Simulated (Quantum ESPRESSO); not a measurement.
## The states of the two spins in NaFeO2

Wanted: the exchange-split electronic structure of NaFeO2.

Program: Quantum ESPRESSO 7.5. Level of theory: PBEsol with U = 4.5 eV on Fe d (ortho-atomic projectors); plane waves with GBRV 1.5 PBEsol potentials, no spin-orbit coupling. Results are calculated unless marked as measured.

## (1) Starting point

Symmetry: R-3m, No. 166, trigonal system. Conventional cell: a = 3.018 Å, b = 3.018 Å, c = 16.011 Å, α = 90.00°, β = 90.00°, γ = 120.00°. Na has 6 O at 2.35 Å nearest. Nearest to Fe lie 6 O at 2.06 Å. Nearest to O lie 3 Fe at 2.06 Å and 3 Na at 2.35 Å. Farther neighbours and most contacts between anions are not listed.

The cell comes from Materials Project 2023-11-01, a database of computed structures, and need not be the stable phase.

## (2) The magnetic state

This state came out lowest in a comparison of starts that is told elsewhere.

Input file pw.in:

```
&CONTROL
  calculation = 'scf'
  prefix = 'pwscf'
  outdir = './tmp'
  pseudo_dir = './pseudo'
  disk_io = 'low'
/
&SYSTEM
  ibrav = 0
  celldm(1) = 8
  nat = 8
  ntyp = 4
  ecutwfc = 40
  ecutrho = 280
  nbnd = 53
  occupations = 'smearing'
  smearing = 'fd'
  degauss = 0.00367493
  nspin = 2
  starting_magnetization(1) = 0
  starting_magnetization(2) = 0.25
  starting_magnetization(3) = -0.25
  starting_magnetization(4) = 0
/
&ELECTRONS
  conv_thr = 1.6d-08
  electron_maxstep = 150
  mixing_beta = 0.3
/
ATOMIC_SPECIES
Na     22.9898 na_pbesol_v1.5.uspp.F.UPF
Fe1    55.8450 fe_pbesol_v1.5.uspp.F.UPF
Fe2    55.8450 fe_pbesol_v1.5.uspp.F.UPF
O      15.9990 o_pbesol_v1.2.uspp.F.UPF
CELL_PARAMETERS alat
   0.3564502976293    0.2057966752795    1.2606964659090
  -0.7129005952585    0.4115933505589    2.5213929318180
  -0.3564502976293   -0.2057966752795    2.5213929318180
ATOMIC_POSITIONS crystal
Na      0.0000000000    0.0000000000    0.0000000000
Na      0.0000000000    0.5000000000    0.0000000000
Fe1     0.5000000000    0.0000000000    0.5000000000
Fe2     0.5000000000    0.5000000000    0.5000000000
O       0.7651388400    0.0000000000    0.7651388400
O       0.7651388400    0.5000000000    0.7651388400
O       0.2348611600    0.0000000000    0.2348611600
O       0.2348611600    0.5000000000    0.2348611600
K_POINTS automatic
8 4 8 0 0 0
HUBBARD {ortho-atomic}
U Fe1-3d 4.5000
U Fe2-3d 4.5000
```

On the command line:

```console
> OMP_NUM_THREADS=1 mpirun -n 4 pw.x -nk 4 -in pw.in > pw.out
```

What it wrote:

```text
Program PWSCF v.7.5 starts

     Message from routine setup:
     using ibrav=0 with symmetry is DISCOURAGED, use correct ibrav instead

     K-points division:     npool     =       4
     Subspace diagonalization in iterative solution of the eigenvalue problem:

     bravais-lattice index     =            0
     lattice parameter (alat)  =       8.0000  a.u.
     unit-cell volume          =     568.1972 (a.u.)^3
     number of atoms/cell      =            8
     number of atomic types    =            4
     number of electrons       =        74.00
     number of Kohn-Sham states=           53
     kinetic-energy cutoff     =      40.0000  Ry
     charge density cutoff     =     280.0000  Ry
     scf convergence threshold =      1.6E-08
     mixing beta               =       0.3000
     number of iterations used =            8  plain     mixing
     Exchange-correlation= SLA  PW   PSX  PSC
                           (   1   4  10   8   0   0   0)
     Hubbard projectors: ortho-atomic
     Hubbard parameters of DFT+U (Dudarev formulation) in eV:
     U(Fe1-3d) =  4.5000
     U(Fe2-3d) =  4.5000

     Internal variables: lda_plus_u =T, lda_plus_u_kind = 0

     Internal variables: orbital_resolved =F, hub_pot_fix =F, apply_U = F

     celldm(1)=   8.000000  celldm(2)=   0.000000  celldm(3)=   0.000000
     celldm(4)=   0.000000  celldm(5)=   0.000000  celldm(6)=   0.000000

     crystal axes: (cart. coord. in units of alat)
               a(1) = (   0.356450   0.205797   1.260696 )
               a(2) = (  -0.712901   0.411593   2.521393 )
               a(3) = (  -0.356450  -0.205797   2.521393 )

     reciprocal axes: (cart. coord. in units 2 pi/alat)
               b(1) = (  1.402720  0.809861  0.264404 )
               b(2) = ( -0.701360  1.214791 -0.000000 )
               b(3) = (  0.000000 -1.619722  0.264404 )

     PseudoPot. # 1 for Na read from file:
     na_pbesol_v1.5.uspp.F.UPF
     Pseudo is Ultrasoft, Zval =  9.0

     PseudoPot. # 2 for Fe read from file:
     fe_pbesol_v1.5.uspp.F.UPF
     Pseudo is Ultrasoft + core correction, Zval = 16.0

     PseudoPot. # 3 for Fe read from file:
     fe_pbesol_v1.5.uspp.F.UPF
     Pseudo is Ultrasoft + core correction, Zval = 16.0

     PseudoPot. # 4 for O  read from file:
     o_pbesol_v1.2.uspp.F.UPF
     Pseudo is Ultrasoft + core correction, Zval =  6.0

     atomic species   valence    mass     pseudopotential
     Na                9.00    22.98980     Na( 1.00)
     Fe1              16.00    55.84500     Fe( 1.00)
     Fe2              16.00    55.84500     Fe( 1.00)
     O                 6.00    15.99900     O ( 1.00)

     Starting magnetic structure
     atomic species   magnetization
     Na              0.000
     Fe1             0.250
     Fe2            -0.250
     O               0.000

      4 Sym. Ops., with inversion, found

   Cartesian axes

     site n.     atom                  positions (alat units)
         1        Na     tau(   1) = (   0.0000000   0.0000000   0.0000000  )
         2        Na     tau(   2) = (  -0.3564503   0.2057967   1.2606965  )
         3        Fe1    tau(   3) = (   0.0000000   0.0000000   1.8910447  )
         4        Fe2    tau(   4) = (  -0.3564503   0.2057967   3.1517412  )
         5        O      tau(   5) = (   0.0000000   0.0000000   2.8938235  )
         6        O      tau(   6) = (  -0.3564503   0.2057967   4.1545200  )
         7        O      tau(   7) = (  -0.0000000  -0.0000000   0.8882659  )
         8        O      tau(   8) = (  -0.3564503   0.2057967   2.1489624  )

     number of k points=    86  Fermi-Dirac smearing, width (Ry)=  0.0037
                       cart. coord. in units 2pi/alat
        k(    1) = (   0.0000000   0.0000000   0.0000000), wk =   0.0039062
        k(    2) = (   0.0000000  -0.2024652   0.0330505), wk =   0.0156250
        k(    3) = (   0.0000000  -0.4049304   0.0661010), wk =   0.0156250
        k(    4) = (   0.0000000  -0.6073956   0.0991515), wk =   0.0156250
        k(    5) = (  -0.0000000   0.8098608  -0.1322021), wk =   0.0039062
        [... 81 further k-points ...]

     Dense  grid:    44969 G-vectors     FFT dimensions: (  60, 120, 120)

     Smooth grid:    19439 G-vectors     FFT dimensions: (  45,  90,  90)

     Check: negative core charge=   -0.000029
     Generating pointlists ...
     new r_m :   0.2290 (alat units)  1.8318 (a.u.) for type    1
     new r_m :   0.2004 (alat units)  1.6029 (a.u.) for type    2
     new r_m :   0.2004 (alat units)  1.6029 (a.u.) for type    3
     new r_m :   0.2004 (alat units)  1.6029 (a.u.) for type    4

     Initial potential from superposition of free atoms

     starting charge      71.9871, renormalised to      74.0000

     STARTING HUBBARD OCCUPATIONS:

     =================== HUBBARD OCCUPATIONS ===================
     ------------------------ ATOM    3 ------------------------
     Tr[ns(  3)] (up, down, total) =   5.00000  0.00000  5.00000
     Atomic magnetic moment for atom   3 =   5.00000
     [... lines left out ...]
     ------------------------ ATOM    4 ------------------------
     Tr[ns(  4)] (up, down, total) =   0.00000  5.00000  5.00000
     Atomic magnetic moment for atom   4 =  -5.00000
     [... lines left out ...]
     Number of occupied Hubbard levels =   10.0000

     Atomic wfc used for Hubbard projectors are orthogonalized

     Starting wfcs are   52 randomized atomic wfcs +    1 random wfcs

     Self-consistent Calculation

     iteration #  1     ecut=    40.00 Ry     beta= 0.30
     Davidson diagonalization with overlap
     ethr =  1.00E-02,  avg # of iterations =  5.7

     =================== HUBBARD OCCUPATIONS ===================
     ------------------------ ATOM    3 ------------------------
     Tr[ns(  3)] (up, down, total) =   4.96067  0.34720  5.30787
     Atomic magnetic moment for atom   3 =   4.61346
     [... lines left out ...]
     ------------------------ ATOM    4 ------------------------
     Tr[ns(  4)] (up, down, total) =   0.34721  4.96064  5.30785
     Atomic magnetic moment for atom   4 =  -4.61344
     [... lines left out ...]
     Number of occupied Hubbard levels =   10.6157

     total energy              =    -819.34676260 Ry
     estimated scf accuracy    <       1.81418690 Ry

     total magnetization       =     0.00 Bohr mag/cell
     absolute magnetization    =     9.47 Bohr mag/cell

     iteration #  2     ecut=    40.00 Ry     beta= 0.30
     Davidson diagonalization with overlap
     ethr =  2.45E-03,  avg # of iterations =  2.0

     total energy              =    -819.59542722 Ry
     estimated scf accuracy    <       0.38897487 Ry

     total magnetization       =     0.00 Bohr mag/cell
     absolute magnetization    =     8.61 Bohr mag/cell

     [... further iterations left out ...]

     iteration # 11     ecut=    40.00 Ry     beta= 0.30
     Davidson diagonalization with overlap
     ethr =  9.23E-10,  avg # of iterations =  2.0

     total energy              =    -819.65051036 Ry
     estimated scf accuracy    <       0.00000011 Ry

     total magnetization       =    -0.00 Bohr mag/cell
     absolute magnetization    =     9.11 Bohr mag/cell

     iteration # 12     ecut=    40.00 Ry     beta= 0.30
     Davidson diagonalization with overlap
     ethr =  1.55E-10,  avg # of iterations =  2.0

     Magnetic moment per site  (integrated on atomic sphere of radius R)
     atom   1 (R=0.229)  charge=  8.0035  magn=  0.0075
     atom   2 (R=0.229)  charge=  8.0035  magn= -0.0075
     atom   3 (R=0.200)  charge= 13.1135  magn=  3.9907
     atom   4 (R=0.200)  charge= 13.1135  magn= -3.9907
     atom   5 (R=0.200)  charge=  5.6146  magn= -0.0990
     atom   6 (R=0.200)  charge=  5.6146  magn=  0.0990
     atom   7 (R=0.200)  charge=  5.6146  magn= -0.0990
     atom   8 (R=0.200)  charge=  5.6146  magn=  0.0990

     End of self-consistent calculation

     =================== HUBBARD OCCUPATIONS ===================
     ------------------------ ATOM    3 ------------------------
     Tr[ns(  3)] (up, down, total) =   4.98000  0.72550  5.70550
     Atomic magnetic moment for atom   3 =   4.25450
     [... lines left out ...]
     ------------------------ ATOM    4 ------------------------
     Tr[ns(  4)] (up, down, total) =   0.72550  4.98000  5.70551
     Atomic magnetic moment for atom   4 =  -4.25450
     [... lines left out ...]
     Number of occupied Hubbard levels =   11.4110

     Number of k-points >= 100: set verbosity='high' to print the bands.

     the Fermi energy is     9.5713 ev

!    total energy              =    -819.65051045 Ry
     estimated scf accuracy    <       0.00000001 Ry
     smearing contrib. (-TS)   =      -0.00000000 Ry
     internal energy E=F+TS    =    -819.65051045 Ry

     The total energy is F=E-TS. E is the sum of the following terms:
     one-electron contribution =    -484.04856846 Ry
     hartree contribution      =     274.55198409 Ry
     xc contribution           =    -115.19203142 Ry
     ewald contribution        =    -495.16014260 Ry
     Hubbard energy            =       0.19824794 Ry

     total magnetization       =     0.00 Bohr mag/cell
     absolute magnetization    =     9.11 Bohr mag/cell

     convergence has been achieved in  12 iterations

=------------------------------------------------------------------------------=
   JOB DONE.
=------------------------------------------------------------------------------=
```

The job ended after 9.2 min (4 MPI ranks of Arm Neoverse V2, shared host; peak memory 1.8 GiB; 37 min of CPU time).

Spin moment in the atom's sphere by atom:

```tsv
atom	spin moment in the atom's sphere (μB)
Na1	0.01
Na2	-0.01
Fe3	3.99
Fe4	-3.99
O5	-0.10
O6	0.10
O7	-0.10
O8	0.10
```

Numbers from this step:

```
smearing term TS       : 9.44e-10 eV
magnetization          : 0 μB
absolute magnetization : 9.112 μB
final state            : antiferromagnetic
```

(Part 1 of 2 ends here.)

[Logs and program files are shortened in this print: banners, set-up blocks, solver, clock and traceback lines can be left out without a mark of their own.]

[Logs are printed without paths, hosts, clocks, repeated set-up lines and the standing remarks that a program may print on its own settings, such as how far it seeks lower states.]

[Hosts, paths, dates, database ids (printed as entryN), source tags and the programs' standing remarks are cut or masked in the printed files.]

[Where a cell is said to come from a database of computed structures, the database is the Materials Project.]
